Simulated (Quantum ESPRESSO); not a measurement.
# AlAs (F-43m): potentials for phonons, part 3 of 3

Wanted: the same phonon run on AlAs (F-43m) at several levels.

Quantum ESPRESSO 7.5; DFT LDA, scalar-relativistic, plane waves, PseudoDojo norm-conserving pseudopotentials.

So far, mean static dielectric tensor (ions relaxed, fixed cell): step 6 (zone-centre analysis) 11.4. The relaxed cell has a = 5.627 Å (conventional setting).

## 10. Linear response at Γ, LDA, JTH PAW

Level of this step: DFT LDA, scalar-relativistic, plane waves, JTH PAW pseudopotentials (Quantum ESPRESSO).

It starts from a fresh copy of the ground state of step 9.

Contents of ph.in:

```
phonons
&INPUTPH
  prefix = 'x'
  outdir = './tmp'
  fildyn = 'g.dyn'
  tr2_ph = 1.0d-18
  epsil  = .true.
/
0.000000000000 0.000000000000 0.000000000000
```

Launch:

```sh
$ OMP_NUM_THREADS=1 mpirun -n 8 ph.x -nk 8 -in ph.in > ph.out
```

What it wrote:

```text
[banners, grids, parts of the stress and lines that vanish by symmetry left out]
[banner, memory and clock lines left out]
Program PHONON v.7.5

[...]
Exchange-correlation= PW
                           (   1   4   0   0   0   0   0)
[...]
kinetic-energy cut-off    =      40.0000  Ry
     charge density cut-off    =     200.0000  Ry
     convergence threshold     =      1.0E-18
[...]
Exchange-correlation= PW
                           (   1   4   0   0   0   0   0)
[...]
q = (   0.0000000   0.0000000   0.0000000 )
     25 Sym.Ops. (with q -> -q+G )
     G cutoff =  286.3634  (  14331 G-vectors)     FFT grid: ( 36, 36, 36)
     G cutoff =  229.0907  (  10177 G-vectors)  smooth grid: ( 32, 32, 32)
     number of k points=    72
[...]
Mode symmetry, T_d (-43m)  point group:
[...]
Dielectric constant
[...]
End of electric fields calculation
          Dielectric constant in cartesian axis
[...]
Ey  (       -0.00000        2.13607       -0.00000 )
      Ez  (        0.00000       -0.00000        2.13607 )
           atom    2  As    Mean Z*:       -2.13903
      Ex  (       -2.13903       -0.00000        0.00000 )
      Ey  (       -0.00000       -2.13903        0.00000 )
      Ez  (        0.00000        0.00000       -2.13903 )
          Effective charges Sum: Mean:       -0.00296
[...]
Effective charges (d Force / dE) in cartesian axis with asr applied:
           atom    1  Al    Mean Z*:        2.13755
[...]
atom    2  As    Mean Z*:       -2.13755
[...]
q = (    0.000000000   0.000000000   0.000000000 )
[...]
freq (    1) =      -0.014696 [THz] =      -0.490218 [cm-1]
     freq (    2) =      -0.014696 [THz] =      -0.490218 [cm-1]
     freq (    3) =      -0.014696 [THz] =      -0.490218 [cm-1]
     freq (    4) =      10.749040 [THz] =     358.549394 [cm-1]
     freq (    5) =      10.749040 [THz] =     358.549394 [cm-1]
     freq (    6) =      10.749040 [THz] =     358.549394 [cm-1]
[...]
Mode symmetry, T_d (-43m)  point group:
     freq (   1-   3) =         -0.5  [cm-1]   --> T_2  G_15 P_4   I+R
     freq (   4-   6) =        358.5  [cm-1]   --> T_2  G_15 P_4   I+R
```

Elapsed: 58 s, on 8 MPI ranks of Intel Xeon at 2.70GHz, shared host; 7.6 min of CPU time.

Numbers from this step:

```yaml
miss_of_the_charge_sum_rule: 0.002960 e
largest_acoustic_frequency_at_the_zone_centre_before_the_sum_rule: -0.49 cm⁻¹
highest_optical_zone_centre_mode_no_lo_to_term: 358.6 cm⁻¹
lowest_optical_zone_centre_mode: 358.6 cm⁻¹
mean_high_frequency_dielectric_constant: 9.501
largest_born_charge_in_size_third_of_the_trace: 2.139 e
```

Born charge (rows field, columns displacement), before the sum rule (e), principal values of the symmetric part by kind of site:

```csv
atom,atoms with these values,low,middle,high,mean
Al1,1,2.14,2.14,2.14,2.14
As2,1,-2.14,-2.14,-2.14,-2.14
```

In full for Al1:

```
2.14 0.00 0.00
0.00 2.14 0.00
0.00 0.00 2.14
```

The acoustic modes at Γ come out as far as 0.5 cm⁻¹ from zero, where they should vanish, a small numerical error; the Born charges miss their sum rule by 0.0030 e, which is good.

## 11. Modes with the sum rule, LDA, JTH PAW

Contents of dynmat.in:

```
&INPUT
  fildyn = 'g.dyn'
  asr    = 'simple'
  fileig = 'dynmat.eig'
  lperm  = .true.
/
```

Launch:

```sh
$ dynmat.x -in dynmat.in > dynmat.out
```

What it wrote:

```text
[banners, grids, parts of the stress and lines that vanish by symmetry left out]
[banner, memory and clock lines left out]
Program DYNMAT v.7.5

     Reading Dynamical Matrix from file g.dyn
     ...Force constants read
     ...epsilon and Z* read
     A direction for q was not specified:TO-LO splitting will be absent

     Polarizability (A^3 units)
     multiply by 0.260854 for Clausius-Mossotti correction
        30.123359    0.000000   -0.000000
         0.000000   30.123359    0.000000
[...]
IR activities are in (D/A)^2/amu units

# mode   [cm-1]    [THz]      IR
    1      0.00    0.0000    0.0000
    2      0.00    0.0000    0.0000
    3      0.00    0.0000    0.0000
    4    358.54   10.7489    5.3139
    5    358.54   10.7489    5.3139
    6    358.54   10.7489    5.3139

Electronic dielectric permittivity tensor (relative, adimensional)
[...]
... with zone-center polar mode contributions
[...]
0.000000   11.480513    0.000000
         0.000000    0.000000   11.480513
```

Run time: 0.62 s. Hardware: 1 thread.

This step gave:

- highest optical zone-centre mode (no LO-TO term): 358.5 cm⁻¹
- lowest optical zone-centre mode: 358.5 cm⁻¹
- mean static dielectric constant: 11.48

Unit eigenvectors of the mass-weighted matrix after the sum rule; no LO-TO term. Modes at Γ, with each element's share of the kinetic energy:

```csv
mode,frequency (cm⁻¹),symmetry,Al %,As %
1,0.0,acoustic,26,74
2,0.0,acoustic,26,74
3,0.0,acoustic,26,74
4,358.5,T2,74,26
5,358.5,T2,74,26
6,358.5,T2,74,26
```

With LDA and JTH PAW the highest optical mode lies at 359 cm⁻¹, -0.2 % from the first level, in a cell 0.2 % larger.

## 12. All levels side by side

Simple sum rule. Levels:

```csv
functional,potentials,ecutwfc (Ry),k mesh,volume (Å³/atom),pressure (GPa),gap (eV),optical mode 1 (cm⁻¹),optical mode 2 (cm⁻¹),optical mode 3 (cm⁻¹),mean ε∞,CPU time (s)
LDA,PseudoDojo norm-conserving,80,12x12x12,22.22,-0.06,1.322,359.2,359.2,359.2,9.45,1947
LDA,JTH PAW,40,12x12x12,22.27,0,1.322,358.5,358.5,358.5,9.501,488.7
```

## 13. Summary of results

```
space group after relaxation                                                        : F-43m
volume per atom                                                                     : 22.2 Å³
gap on the k-mesh                                                                   : 1.32 eV
highest optical zone-centre mode (no LO-TO term)                                    : 359.2 cm⁻¹
highest mode moved by the LO-TO term                                                : 394.9 cm⁻¹
mean high-frequency dielectric constant                                             : 9.45
largest Born charge in size (third of the trace)                                    : 2.14 e
mean static dielectric constant                                                     : 11.4
imaginary optical modes at the zone centre, first level (no q mesh in this session) : none
highest listed optical mode, LDA with PseudoDojo NC                                 : 359.2 cm⁻¹
highest listed optical mode, LDA with JTH PAW                                       : 358.5 cm⁻¹
```

Counted from their means, the levels span 0.2 % in volume and 0.2 % in the highest listed mode, with one functional throughout. Left out of this account: PBE+D3(BJ) with GBRV ultrasoft, since it is gradient-corrected and no frozen-mode check or second program bears its response out; PBE with PseudoDojo NC, since it is gradient-corrected and no frozen-mode check or second program bears its response out; Wu-Cohen GGA with GBRV ultrasoft, since it is gradient-corrected and no frozen-mode check or second program bears its response out; vdW-DF-cx with GBRV ultrasoft, since it is gradient-corrected and no frozen-mode check or second program bears its response out. What is said of the levels holds for those shown. At the LDA level the optical modes of AlAs (F-43m) at the zone centre (no LO-TO term) lie at 359 cm⁻¹. Along the directions run, the highest mode that the macroscopic field moves lies at 395 cm⁻¹. Lattice motion raises the mean dielectric constant from 9.450 to 11.42. The Born charge of Al is 2.130 e against a formal charge of +3: moving the atom carries less polarisation than a rigid ion would, as is usual in tetrahedral, largely covalent crystals. The Lyddane-Sachs-Teller relation holds: (ωLO/ωTO)² is 1.21 and ε₀/ε∞ is 1.21. These are harmonic frequencies at zero temperature: anharmonic shifts and linewidths and thermal expansion are left out.

[Host names and launcher messages were left out of these logs when they were recorded.]

[Logs are printed without paths, hosts, clocks, repeated set-up lines and the standing remarks that a program may print on its own settings, such as how far it seeks lower states.]

[Hosts, paths, dates, database ids (printed as entryN), source tags and the programs' standing remarks are cut or masked in the printed files.]
